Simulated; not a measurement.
# Na3ScF6 (P2_1/c): Zn_Na, q = 0

Aim: the structure, spin and electronic states of Zn_Na in Na3ScF6 (P2_1/c) with charge 0. The model is a cell of 40 host atoms with 1 Na taken out and 1 Zn put in.

Main program and level: unnamed code; plane-wave PAW DFT, PBEsol; relaxation and single points of a defect supercell.

## (1) The structure

The cell holds 40 atoms: 11 Na, 1 Zn, 4 Sc and 24 F. Cell: a = 8.052 Å, b = 8.052 Å, c = 9.760 Å, α = 67.3°, β = 112.7°, γ = 87.6°. It derives from Na3ScF6 (space group P2_1/c). Nearest the centre at fractional (0.250, 0.750, 0.500): Zn11 at 0.00 Å, F29 at 2.22 Å, F25 at 2.22 Å, F21 at 2.31 Å, F17 at 2.31 Å, F37 at 2.34 Å, F33 at 2.34 Å, Na1 at 3.23 Å.

The host's dielectric constants go in as inputs: (2.08, 2.06, 2.07) for the electrons alone, principal values (7.46, 8.00, 100.94) with the ions, from a response run on this crystal (DFPT, PBEsol) at that run's own cell.

The cell's shortest repeat is 8.1 Å.

The total moment is held at 1 μB.

## (2) Geometry, PBEsol

Random displacements of about 0.05 Å break the site symmetry at the start, so that the relaxation can reach a distorted minimum if there is one. Forces are taken at one point at (¼, ¼, ¼). The electron count is odd, so at least one spin is unpaired; this run locks the moment at 1 μB.

File q0_M1.relax/input.yaml:

```yaml
crystal:
  lattice:
    - [5.57459102, 5.81003936, -0.01114728]
    - [-5.57459102, 5.81003936, 0.01114728]
    - [-5.4275409, 0.0, 8.11205452]
  atoms:
    - { symbol: Na, position: [0.36093402, 0.08357799, 0.26075631] }
    - { symbol: Na, position: [0.86093402, 0.58357799, 0.26075631] }
    - { symbol: Na, position: [0.33357799, 0.61093402, 0.23924369] }
    - { symbol: Na, position: [0.83357799, 0.11093402, 0.23924369] }
    - { symbol: Na, position: [0.13906598, 0.41642201, 0.73924369] }
    - { symbol: Na, position: [0.63906598, 0.91642201, 0.73924369] }
    - { symbol: Na, position: [0.16642201, 0.88906598, 0.76075631] }
    - { symbol: Na, position: [0.66642201, 0.38906598, 0.76075631] }
    - { symbol: Na, position: [0.0, 0.5, 0.0] }
    - { symbol: Na, position: [0.5, 0.0, 0.0] }
    - { symbol: Na, position: [0.25, 0.75, 0.5] }
    - { symbol: Na, position: [0.75, 0.25, 0.5] }
    - { symbol: Sc, position: [0.25, 0.25, 0.5] }
    - { symbol: Sc, position: [0.75, 0.75, 0.5] }
    - { symbol: Sc, position: [0.0, 0.0, 0.0] }
    - { symbol: Sc, position: [0.5, 0.5, 0.0] }
    - { symbol: F, position: [0.01763132, 0.76652547, 0.58035389] }
    - { symbol: F, position: [0.51763132, 0.26652547, 0.58035389] }
    - { symbol: F, position: [0.01652547, 0.26763132, 0.91964611] }
    - { symbol: F, position: [0.51652547, 0.76763132, 0.91964611] }
    - { symbol: F, position: [0.48236868, 0.73347453, 0.41964611] }
    - { symbol: F, position: [0.98236868, 0.23347453, 0.41964611] }
    - { symbol: F, position: [0.48347453, 0.23236868, 0.08035389] }
    - { symbol: F, position: [0.98347453, 0.73236868, 0.08035389] }
    - { symbol: F, position: [0.16501587, 0.51372341, 0.44758645] }
    - { symbol: F, position: [0.66501587, 0.01372341, 0.44758645] }
    - { symbol: F, position: [0.26372341, 0.91501587, 0.05241355] }
    - { symbol: F, position: [0.76372341, 0.41501587, 0.05241355] }
    - { symbol: F, position: [0.33498413, 0.98627659, 0.55241355] }
    - { symbol: F, position: [0.83498413, 0.48627659, 0.55241355] }
    - { symbol: F, position: [0.23627659, 0.58498413, 0.94758645] }
    - { symbol: F, position: [0.73627659, 0.08498413, 0.94758645] }
    - { symbol: F, position: [0.41315378, 0.51765319, 0.77023545] }
    - { symbol: F, position: [0.91315378, 0.01765319, 0.77023545] }
    - { symbol: F, position: [0.26765319, 0.16315378, 0.72976455] }
    - { symbol: F, position: [0.76765319, 0.66315378, 0.72976455] }
    - { symbol: F, position: [0.08684622, 0.98234681, 0.22976455] }
    - { symbol: F, position: [0.58684622, 0.48234681, 0.22976455] }
    - { symbol: F, position: [0.23234681, 0.33684622, 0.27023545] }
    - { symbol: F, position: [0.73234681, 0.83684622, 0.27023545] }
  supercell: [1, 1, 1]
  defects: [{ substitution: { at: 10, symbol: Zn } }]
basis:
  ecutwfc: 420
  xc_grid: 2
hamiltonian:
  xc: pbesol
  pseudopotentials: { kind: paw, paw: { folder: soft_1 }, xc_functional: pbe }
kpoints:
  mp_grid: { grid: [1, 1, 1], shift: [0.25, 0.25, 0.25] }
magnetization:
  spin_polarized: true
  initial_magnetization: 1
  spin_locking: { lock_magnetization: hard }
scf:
  occupations: { method: fixed }
  max_iter: 60
output:
  forces: true
  charged_corrections:
    epsilon: [2.08, 2.06, 2.07]
    static_epsilon: [[12.38, 0.0, -20.88], [0.0, 8.0, 0.0], [-20.88, 0.0, 96.02]]
relax:
  f_tol: 0.02
  max_steps: 80
  random_displacement: { amplitude: 0.05, seed: 4780 }
checkpoint:
  write: "../q0_M1.relax.run"
  compress: false
  write_wavefunctions: true
  write_every: 100000
```

On the command line:

```console
dft run input.yaml --threads 8 --pin off --max-ram 15073MiB --backend cpu --events-out ev --progress --plain --runs-dir out
```

Numbers of over 12 decimals in the logs are rounded to 6 here.

The program printed:

```text
[... repeated set-up lines and file paths are left out, and long positions are rounded to six places ...]
Engine: dft, aarch64-unknown-linux-gnu
Pseudopotentials: kind: paw
Pseudopotential: Na, paw, valence charge 9, recommended cutoff 420 eV (normal), soft_1/Na.paw
Pseudopotential: Zn, paw, valence charge 12, recommended cutoff 420 eV (normal), soft_1/Zn.paw
Pseudopotential: Sc, paw, valence charge 11, recommended cutoff 420 eV (normal), soft_1/Sc.paw
Pseudopotential: F, paw, valence charge 7, recommended cutoff 420 eV (normal), soft_1/F.paw
Functional definition: PBEsol
  exchange = pbesol_x
  correlation = pbesol_c
Crystal: 40 atoms, lattice volume = 524.773 Å³
Basis set: ecut = 420 eV, 10279 PW (Γ), exchange–correlation on 108×108×144 points (8 copies of the dense FFT grid, shifted against one another)
Bands: 202, of which v1, the nominal top of the filled ones, is band 162 counted from 1 (161 counted from 0)
Symmetry: 1 space group operations
k-points: 1
Non-local potential: Na, projectors of the file, l = 0: 3, l = 1: 2, l = 2: 1
Non-local potential: Zn, projectors of the file, l = 0: 2, l = 1: 2, l = 2: 3, l = 3: 1
Non-local potential: Sc, projectors of the file, l = 0: 3, l = 1: 2, l = 2: 3, l = 3: 1
Non-local potential: F, projectors of the file, l = 0: 2, l = 1: 2, l = 2: 1
PAW form: soft (Blöchl's): semilocal exchange-correlation on the pseudo side does not see the compensation charge
PAW frozen core: Na, regenerated for the run's functional, and the local potential with it (the file was generated under x = pbe(κ = 0.804, μ = 0.219515), c = pbe(β = 0.066725))
PAW frozen core: Zn, regenerated for the run's functional, and the local potential with it (the file was generated under x = pbe(κ = 0.804, μ = 0.219515), c = pbe(β = 0.066725))
PAW frozen core: Sc, regenerated for the run's functional, and the local potential with it (the file was generated under x = pbe(κ = 0.804, μ = 0.219515), c = pbe(β = 0.066725))
PAW frozen core: F, regenerated for the run's functional, and the local potential with it (the file was generated under x = pbe(κ = 0.804, μ = 0.219515), c = pbe(β = 0.066725))
PAW one-centre angular grid: Na, 110 points (default); XC on 64 Gauss nodes
PAW one-centre angular grid: Zn, 590 points (default); XC on 64 Gauss nodes
PAW one-centre angular grid: Sc, 590 points (default); XC on 64 Gauss nodes
PAW one-centre angular grid: F, 110 points (default); XC on 64 Gauss nodes
Initial density: superposition of atomic densities (chi_scale 0.1, normalization cell, long waves kept (reshape's long-wave potential 0.09 eV rms))
Starting moments: Σ|m| = 1 μB on 40 of 40 sites
Initial wavefunctions: pseudopotential atomic-orbital guess
Functional: x = pbesol(κ = 0.804, μ = 0.123457), c = pbesol(β = 0.046)
SCF iter   1: F=—  HF=-47271.115076 eV  |F-HF|=—  |Δ(HF+E_count)|=         —  Δρ=9.26e-2 (↑9.26e-2 ↓9.11e-2)  dr2=1.46e2  dr2_m=1.15e-1  M=1.000 μB ∫|m|=1.041 μB  β_m=0.30  ethr=3.10e-3  ⟨swp⟩=4.0  Hψ=1142  notcnv=0  defer=58
preconditioner: auto → Resta (q_TF=auto, 2.516 Å⁻¹)  ε∞=4.3  [insulator: Δε(μ)=0.266 eV  Ē_g=12.725 eV  n_scr=130 (ndim 8)  ℏωp=23.1 eV  f_vac=0.000  ε∞_Penn≈4.3]
spin=Collinear: Resta preconditioning applied to the charge; magnetization (m = ρ↑ − ρ↓) channel mixes plain (no charge-response kernel on spin).
SCF iter   2: F=—  HF=-47238.398562 eV  |F-HF|=—  |Δ(HF+E_count)|=    3.27e1  Δρ=3.48e-2 (↑3.33e-2 ↓3.48e-2)  dr2=2.13e1  dr2_m=8.03e-2  M=1.000 μB ∫|m|=1.025 μB  β_m=0.35  ethr=3.10e-3  ⟨swp⟩=3.0  Hψ=796  notcnv=0  defer=63
SCF iter   3: F=—  HF=-47232.581299 eV  |F-HF|=—  |Δ(HF+E_count)|=    5.82e0  Δρ=1.74e-2 (↑1.63e-2 ↓1.74e-2)  dr2=6.85e0  dr2_m=2.50e-2  M=1.000 μB ∫|m|=1.027 μB  β_m=0.56  ethr=3.10e-3  ⟨swp⟩=2.0  Hψ=693  notcnv=0  defer=65
SCF iter   4: F=—  HF=-47230.377749 eV  |F-HF|=—  |Δ(HF+E_count)|=    2.20e0  Δρ=5.28e-3 (↑5.26e-3 ↓5.28e-3)  dr2=7.22e-1  dr2_m=1.94e-3  M=1.000 μB ∫|m|=1.016 μB  β_m=0.65  ethr=2.12e-3  ⟨swp⟩=2.0  Hψ=673  notcnv=0  defer=64
SCF iter   5: F=—  HF=-47230.284186 eV  |F-HF|=—  |Δ(HF+E_count)|=   9.36e-2  Δρ=3.96e-3 (↑3.96e-3 ↓3.55e-3)  dr2=1.96e-1  dr2_m=4.15e-4  M=1.000 μB ∫|m|=1.023 μB  β_m=0.64  ethr=2.23e-4  ⟨swp⟩=2.5  Hψ=601  notcnv=0  defer=71
SCF iter   6: F=—  HF=-47230.259099 eV  |F-HF|=—  |Δ(HF+E_count)|=   2.51e-2  Δρ=8.56e-4 (↑8.54e-4 ↓8.56e-4)  dr2=1.45e-2  dr2_m=1.47e-5  M=1.000 μB ∫|m|=1.021 μB  β_m=0.68  ethr=6.06e-5  ⟨swp⟩=3.5  Hψ=504  notcnv=0  defer=77
SCF iter   7: F=—  HF=-47230.266425 eV  |F-HF|=—  |Δ(HF+E_count)|=   7.33e-3  Δρ=4.43e-4 (↑4.31e-4 ↓4.43e-4)  dr2=2.93e-3  dr2_m=4.43e-6  M=1.000 μB ∫|m|=1.021 μB  β_m=0.70  ethr=4.49e-6  ⟨swp⟩=2.0  Hψ=594  notcnv=0  defer=77
SCF iter   8: F=—  HF=-47230.267693 eV  |F-HF|=—  |Δ(HF+E_count)|=   1.27e-3  Δρ=2.81e-4 (↑2.81e-4 ↓2.58e-4)  dr2=1.02e-3  dr2_m=2.60e-6  M=1.000 μB ∫|m|=1.021 μB  β_m=0.78  ethr=9.08e-7  ⟨swp⟩=3.0  Hψ=644  notcnv=0  defer=77
SCF iter   9: F=—  HF=-47230.268294 eV  |F-HF|=—  |Δ(HF+E_count)|=   6.02e-4  Δρ=1.04e-4 (↑1.04e-4 ↓9.72e-5)  dr2=1.75e-4  dr2_m=3.57e-7  M=1.000 μB ∫|m|=1.020 μB  β_m=0.75  ethr=3.15e-7  ⟨swp⟩=2.0  Hψ=625  notcnv=0  defer=77
SCF iter  10: F=—  HF=-47230.268367 eV  |F-HF|=—  |Δ(HF+E_count)|=   7.23e-5  Δρ=2.13e-5 (↑2.13e-5 ↓2.12e-5)  dr2=1.33e-5  dr2_m=5.92e-8  M=1.000 μB ∫|m|=1.020 μB  β_m=0.87  ethr=5.42e-8  ⟨swp⟩=2.0  Hψ=641  notcnv=0  defer=77
SCF iter  11: F=-47230.268378 eV  HF=-47230.268380 eV  |F-HF|=1.87e-6  |Δ(HF+E_count)|=   1.30e-5  Δρ=2.05e-5 (↑2.05e-5 ↓2.03e-5)  dr2=6.18e-6  dr2_m=6.34e-9  M=1.000 μB ∫|m|=1.020 μB  ethr=3.10e-9  ⟨swp⟩=3.0  Hψ=972  notcnv=0
SCF 1 converged in 11 iterations: F = -47230.268378 eV  dr2 = 6.18e-6
  greatest PAW one-centre occupation: 0.999 electrons in one spin orbital (limit 2), on the Na atom at site 8 (counted from 0), in its partial waves of l = 0
relax step   1: F+E_penalty+E_count = -47230.26837792 eV  Δ(F+E_penalty+E_count) = +0.000e0 eV  max|allowed force component| = 1.183e0 eV/Å  Δτ_max = 0.0000 Å  (11 SCF iters, dr2 threshold 1.00e-5 eV, accepted)
[... the SCF cycles and remarks between the steps are left out from here to the last step ...]
relax step   2: F+E_penalty+E_count = -47230.50584431 eV  Δ(F+E_penalty+E_count) = -2.375e-1 eV  max|allowed force component| = 5.825e-1 eV/Å  Δτ_max = 0.0479 Å  (5 SCF iters, dr2 threshold 8.74e-5 eV, accepted)
relax step   3: F+E_penalty+E_count = -47230.61895635 eV  Δ(F+E_penalty+E_count) = -1.131e-1 eV  max|allowed force component| = 6.668e-2 eV/Å  Δτ_max = 0.0620 Å  (6 SCF iters, dr2 threshold 2.12e-5 eV, accepted)
[...]
SCF iter   6: F=—  HF=-47230.624652 eV  |F-HF|=—  |Δ(HF+E_count)|=   9.40e-8  Δρ=3.77e-6 (↑3.77e-6 ↓3.55e-6)  dr2=2.23e-7  dr2_m=1.67e-10  M=1.000 μB ∫|m|=1.020 μB  β_m=0.67  ethr=4.66e-10  ⟨swp⟩=2.0  Hψ=630  notcnv=0  defer=63
SCF iter   7: F=-47230.624652 eV  HF=-47230.624652 eV  |F-HF|=4.95e-10  |Δ(HF+E_count)|=   5.93e-8  Δρ=1.10e-6 (↑1.10e-6 ↓1.02e-6)  dr2=2.14e-8  dr2_m=9.23e-11  M=1.000 μB ∫|m|=1.020 μB  ethr=3.10e-11  ⟨swp⟩=3.5  Hψ=1005  notcnv=0
SCF 5 converged in 7 iterations: F = -47230.624652 eV  dr2 = 2.14e-8
relax step   5: F+E_penalty+E_count = -47230.62465170 eV  Δ(F+E_penalty+E_count) = -1.842e-3 eV  max|allowed force component| = 1.241e-2 eV/Å  Δτ_max = 0.0092 Å  (7 SCF iters, accepted)
NSCF: frozen V_eff on 1 k-points
the band table was solved once a step of the walk had ended and its energy, with any forces and stress, was formed, with the checks that follow a solve (1666 applications of the Hamiltonian). They found nothing against the state; [...]
SCF converged after 7 iterations
Stability checked in part: among states of this total moment the steps that led to this state did not find it unstable. No probe was made; neither looks for a lower state of another moment (fixed_total_moment; see scf.lower_state_search)
Magnetization: 1.0000 μB (162.0000 up, 161.0000 down)
Absolute magnetization: 1.0369 μB (∫|ρ↑−ρ↓|, with the PAW one-centre terms)
Spin contamination: 0.0012 ħ² per cell (⟨S²⟩ above its minimum at these occupations)
Per-site moments (μB) at R_I (Å): [(0.00135217, 0.946168), (0.000575767, 0.943164), (0.000993609, 0.947864), [... 37 left out ...]
Free energy (F): -47230.624652 eV
Harris-Foulkes:  -47230.624652 eV  (|F-HF|=4.95e-10)
Internal energy: -47230.624652 eV  (E = F + TS)
E sigma→0 (E₀):  -47230.624652 eV
Fermi energy:    6.087845 (↑ 6.087845, ↓ 1.074959) eV
--- Per-component energies (eV) ---
  E_band       = -3953.194338
  E_kinetic    = 6971.153493
  E_local      = -34461.911464  (includes V_loc(G=0)·N_el)
  E_nonlocal   = 6549.077970
  E_hartree    = 12127.944625
  E_xc         = -2652.831298
  E_vxc        = -3356.659462  (∫ρ·V_xc dr)
  E_paw        = -13591.501307  (= ΣΔE_a)
  E_vpaw       = -3910.758599  (= ΣTr[D̂ρ^β])
  E_aug_tail   = 0.017514  (compensation charges beyond the density's cutoff)
  E_ewald      = -22175.507898
  E_core_change = 2.933713  (= ΣΔE_core)
  E_smearing   = -0.000000  (= −TS)
  E_closure    = -0.000000  (closes the sum)
  Σ components = -47230.624652   (vs F -47230.624652, Δ=0.00e0)
--- Forces (eV/Å), atoms counted from 1 ---
  atom   1  Na    -0.00122192    -0.00134076     0.00262990
  atom   2  Na     0.00341670     0.00197975    -0.00521807
  atom   3  Na     0.00229004     0.00024823    -0.00319481
  atom   4  Na    -0.00075325    -0.00296180     0.00178030
  atom   5  Na     0.00230939     0.00030117     0.00076011
  atom   6  Na     0.00324510    -0.00092687     0.00516872
  atom   7  Na    -0.00001690    -0.00135099     0.00464620
  atom   8  Na    -0.00159996     0.00204112     0.00025195
  atom   9  Na    -0.00206385    -0.00389639    -0.00505222
  atom  10  Na    -0.00192321    -0.00235411     0.00240719
  atom  11  Zn    -0.00423684     0.00230363    -0.00815566
  atom  12  Na     0.00239903     0.00249245     0.00341294
  atom  13  Sc     0.00016362    -0.01151400     0.00486213
  atom  14  Sc    -0.00993324    -0.00028623    -0.00434609
  atom  15  Sc    -0.00582037    -0.01241088     0.00082123
  atom  16  Sc     0.00021846     0.00792931    -0.00803666
  atom  17  F      0.00054928    -0.00126373     0.00229759
  atom  18  F     -0.00217610     0.00626942    -0.00140015
  atom  19  F     -0.00539162     0.00161878    -0.00010535
  atom  20  F     -0.00052235    -0.00024912    -0.00089625
  atom  21  F      0.00095043     0.00144264    -0.00268428
  atom  22  F      0.00171355    -0.00163119     0.00260733
  atom  23  F      0.00369987     0.00007192    -0.00118060
  atom  24  F     -0.00126984     0.00603138     0.00087872
  atom  25  F     -0.00517818    -0.00036360     0.00320369
  atom  26  F      0.00123616    -0.00025856    -0.00052426
  atom  27  F      0.00223847     0.00269982    -0.00772714
  atom  28  F     -0.00178611    -0.00021647     0.00330838
  atom  29  F      0.00225634     0.00792993    -0.00283284
  atom  30  F      0.00263495     0.00023868     0.00092738
  atom  31  F     -0.00006914     0.00045988     0.00493325
  atom  32  F      0.00333268    -0.00140334    -0.00324487
  atom  33  F      0.00088550    -0.00071155     0.00311869
  atom  34  F      0.00019574     0.00144971    -0.00027638
  atom  35  F      0.00326576     0.00334177     0.00048898
  atom  36  F      0.00397775    -0.00294414    -0.00387228
  atom  37  F      0.00389294     0.00013624     0.00860310
  atom  38  F     -0.00083642    -0.00519895    -0.00094983
  atom  39  F      0.00043294    -0.00088833    -0.00253009
  atom  40  F     -0.00052820     0.00319156     0.00510889
  max |Σ_I F_I| component: 2.28e-5 eV/Å
--- Band table (eV) ---
  k-point 0 ↑: bands = ["-45.7326", "-45.7305", "-45.7054", "-45.7040", [... 194 left out ...] "13.5983", "13.7723", "13.8850", "13.9398"]
  k-point 0 ↓: bands = ["-45.7320", "-45.7299", "-45.7043", "-45.7027", [... 194 left out ...] "13.6525", "13.8305", "13.9298", "14.0293"]
--- Relaxed structure (5 steps of the walk, 5 accepted, 0 SCFs on fresh bases) ---
  F+E_penalty+E_count = -47230.62465170 eV   max|allowed force component| = 1.241e-2 eV/Å
  atoms:
    - { symbol: Na, position: [0.363434, 0.083072, 0.264476] }
    - { symbol: Na, position: [0.859698, 0.585620, 0.258440] }
    - { symbol: Na, position: [0.331606, 0.612212, 0.235331] }
    - { symbol: Na, position: [0.836351, 0.110135, 0.244143] }
    - { symbol: Na, position: [0.138645, 0.414611, 0.737820] }
    - { symbol: Na, position: [0.643460, 0.913530, 0.745091] }
    - { symbol: Na, position: [0.171314, 0.886857, 0.766920] }
    - { symbol: Na, position: [0.667139, 0.388533, 0.758743] }
    - { symbol: Na, position: [-0.000162, 0.498390, -0.000211] }
    - { symbol: Na, position: [0.502633, -0.000291, 0.002148] }
    - { symbol: Zn, position: [0.253117, 0.747574, 0.503354] }
    - { symbol: Na, position: [0.751229, 0.249731, 0.500629] }
    - { symbol: Sc, position: [0.251626, 0.249853, 0.500643] }
    - { symbol: Sc, position: [0.751719, 0.749823, 0.500685] }
    - { symbol: Sc, position: [-0.000654, 0.002185, -0.003541] }
    - { symbol: Sc, position: [0.502228, 0.496467, 0.004452] }
    - { symbol: F, position: [0.020709, 0.763666, 0.588455] }
    - { symbol: F, position: [0.516963, 0.270463, 0.577317] }
    - { symbol: F, position: [0.011654, 0.270914, 0.912804] }
    - { symbol: F, position: [0.517713, 0.764437, 0.922542] }
    - { symbol: F, position: [0.483022, 0.735657, 0.413001] }
    - { symbol: F, position: [0.985544, 0.231118, 0.422869] }
    - { symbol: F, position: [0.487255, 0.228736, 0.085918] }
    - { symbol: F, position: [0.983333, 0.734100, 0.078522] }
    - { symbol: F, position: [0.161289, 0.513576, 0.448909] }
    - { symbol: F, position: [0.668413, 0.013632, 0.447498] }
    - { symbol: F, position: [0.262246, 0.915936, 0.047797] }
    - { symbol: F, position: [0.766391, 0.414447, 0.056835] }
    - { symbol: F, position: [0.342574, 0.986188, 0.552868] }
    - { symbol: F, position: [0.835147, 0.486894, 0.551712] }
    - { symbol: F, position: [0.239317, 0.582279, 0.953011] }
    - { symbol: F, position: [0.733755, 0.082573, 0.941322] }
    - { symbol: F, position: [0.416506, 0.506499, 0.776572] }
    - { symbol: F, position: [0.913857, 0.018168, 0.767622] }
    - { symbol: F, position: [0.271398, 0.161161, 0.730738] }
    - { symbol: F, position: [0.765257, 0.662881, 0.728997] }
    - { symbol: F, position: [0.083662, 0.996071, 0.221760] }
    - { symbol: F, position: [0.588942, 0.480595, 0.232994] }
    - { symbol: F, position: [0.231342, 0.338234, 0.270491] }
    - { symbol: F, position: [0.737308, 0.837081, 0.271880] }
```

Wall time 42 s (8 threads of Arm Neoverse N1, shared host); peak memory 1.5 GiB.

Step by step:

```csv
step,energy less that of the first step (eV),largest force component (eV/Å)
1,0.0000,1.1828
2,-0.2375,0.5825
3,-0.3506,0.0667
4,-0.3544,0.0527
5,-0.3563,0.0124
```

The atoms that moved most (Å, from the sites as typed, ahead of the random displacement, the mean shift of all atoms taken out):

```csv
atom,dx,dy,dz,length
F37,-0.057,0.057,-0.069,0.106
F33,0.041,-0.050,0.047,0.080
F32,0.027,-0.033,-0.055,0.070
F17,-0.017,-0.003,0.061,0.064
F21,0.022,0.012,-0.058,0.063
F19,-0.014,-0.014,-0.060,0.063
F29,0.034,0.039,-0.001,0.052
Na7,0.000,0.011,0.046,0.047
```

Final coordinates:

```xyz
40
Lattice="5.5746 5.8100 -0.0111 -5.5746 5.8100 0.0111 -5.4275 0.0000 8.1121" Properties=species:S:1:pos:R:3 pbc="T T T"
Na    0.1274    2.5942    2.1423
Na    0.1252    8.3974    2.0934
Na   -2.8415    5.4836    1.9121
Na    2.7233    5.4991    1.9724
Na   -5.5429    3.2144    5.9883
Na   -5.5495    9.0462    6.0472
Na   -8.1514    6.1480    6.2293
Na   -2.5650    6.1335    6.1519
Na   -2.7781    2.8947    0.0038
Na    2.7919    2.9186    0.0118
Zn   -5.4884    5.8141    4.0887
Na    0.0785    5.8156    4.0555
Sc   -2.7074    2.9136    4.0612
Sc   -2.7069    8.7240    4.0616
Sc    0.0034    0.0089   -0.0287
Sc    0.0079    5.8025    0.0361
F    -7.3355    4.5572    4.7819
F    -1.7593    4.5750    4.6805
F    -6.3995    1.6417    7.4076
F    -6.3825    7.4493    7.4865
F    -3.6499    7.0806    3.3531
F     1.9105    7.0689    3.4219
F     0.9748    4.1599    0.6941
F     0.9632    9.9784    0.6342
F    -4.4003    3.9210    3.6455
F     1.2213    3.9627    3.6228
F    -3.9035    6.8453    0.3950
F     1.6535    6.8607    0.4571
F    -6.5886    7.7202    4.4921
F    -1.0531    7.6811    4.4716
F    -7.0844    4.7735    7.7347
F    -1.4790    4.7429    7.6288
F    -4.7165    5.3627    6.3006
F     0.8268    5.4151    6.2170
F    -3.3516    2.5132    5.9266
F    -3.3860    8.2975    5.9125
F    -6.2899    6.2733    1.8091
F    -0.6606    6.2141    1.8889
F    -2.0640    3.3093    2.1954
F    -2.0318    9.1473    2.2066
```

The largest force component ends at 0.0124 eV/Å, within the tolerance of 0.02 eV/Å. The energy fell by 0.36 eV, counted from the randomly displaced start.

Neighbours of Zn11 at the end:

```csv
atom,distance (Å)
F25,2.228
F29,2.237
F17,2.339
F21,2.351
F33,2.386
F37,2.460
Na5,3.220
Na1,3.234
```

[end of part 1 of 2]

[Logs are printed without paths, hosts, clocks, repeated set-up lines and the standing remarks that a program may print on its own settings, such as how far it seeks lower states.]

[Hosts, paths, dates, database ids (printed as entryN), source tags and the programs' standing remarks are cut or masked in the printed files.]

[A defect's name tells the site on which it was built; relaxed atoms can leave that site.]

[For some hosts the program warned that the k-mesh of the response run may be too coarse for force constants and the static dielectric constant; such warnings are not shown here.]
